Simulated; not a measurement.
## TaC (Fm-3m): heat capacity C_V against temperature, fitted and tested on a withheld row

The database entry behind the starting cell differs from later determinations by our own check (0.1 to 0.3 % short, probably kX units), so it need not match the best structure at ambient conditions.

System: TaC (Fm-3m), 1 Ta and 1 C in the cell. Cell as run: a = 3.139, b = 3.139, c = 3.139 Å, angles 60.0, 60.0, 60.0°, 2 atoms. From the study “TaC (Fm-3m): from the cell to its phonons”.

Method: DFT PBEsol, scalar-relativistic, plane waves, PAW; PAW set soft_1. Settings shared by all rows: cutoff 420 eV, 16×16×16 k-mesh, 4×4×4 q-mesh, Methfessel-Paxton occupations, smearing width 0.2 eV, PAW set soft 1. The phonon runs are without spin polarisation, although the cell has an odd electron count. Spin-orbit coupling is left out, which can matter for the heavy elements here. These are harmonic frequencies at zero temperature: anharmonic shifts, linewidths and thermal expansion are left out.

Harmonic thermodynamic functions per atom, from the density of states. Interpolated from a 4×4×4 q mesh.

Computed values, one withheld:

```
temperature (K)  heat capacity C_V (J/mol-atom/K)
              0                              0.00
             50                              3.82
            100                              9.03
            200                             14.31
            300                             18.19
            400                             20.52
            500                             21.88
            600                                 ?
            700                             23.27
            800                             23.64
            900                             23.90
           1000                             24.09
```

Q: Fit the rows given and predict the heat capacity C_V at temperature = 600 K.

**Law.** At high temperature the harmonic heat capacity approaches 3R as C_V = 3R (1 − Θ²/20T²), a straight line in 1/T², with Θ the second-moment Debye temperature. Only rows above 0.85 × 3R are used. In symbols, C_V = c0 + c1 (10⁴/T²), with heat capacity C_V in J/mol-atom/K.

**Fit.** Least squares on 5 rows: the means are 0.0196758 for 10⁴/T² and 23.356 for the value; the sums about the means are Sxx = 5.7737e-4 and Sxy = -0.0423014. So c1 = Sxy/Sxx = -73.2662 and c0 = 23.356 − c1 × 0.0196758 = 24.7976.

```csv
temperature (K),10⁴/T²,computed,fit,computed − fit
500,0.04,21.88,21.867,0.013
700,0.020408,23.27,23.302,-0.032
800,0.015625,23.64,23.653,-0.013
900,0.012346,23.90,23.893,0.007
1000,0.01,24.09,24.065,0.025
```

The intercept, 24.8, stands against 3R = 24.94 J/(mol K). From the slope, Θ = √(−20 × 10⁴ c1 / c0) = 769 K. The 1/T⁴ term that the line leaves out flattens the slope, so this Θ is somewhat low.

**Prediction.** At temperature = 600 K, 10⁴/T² = 0.027778, so the law predicts 22.762 J/mol-atom/K. The computed value is 22.72 J/mol-atom/K, 0.042 below the prediction (0.2 % of it). The row lies between fitted rows, so this is an interpolation. The miss is 2.1 times the rms residual of the fit, 0.020.

Run time: 4.1 min on 4 threads of Intel Xeon Platinum 8375C at 2.90GHz (Ice Lake), shared host (DFPT phonons, PBEsol, TaC, 2 atoms, k-mesh 16×16×16, cutoff 420 eV, q-mesh 4×4×4).

[Logs are printed without paths, hosts, clocks, repeated set-up lines and the standing remarks that a program may print on its own settings, such as how far it seeks lower states.]

[Hosts, paths, dates, database ids (printed as entryN), source tags and the programs' standing remarks are cut or masked in the printed files.]
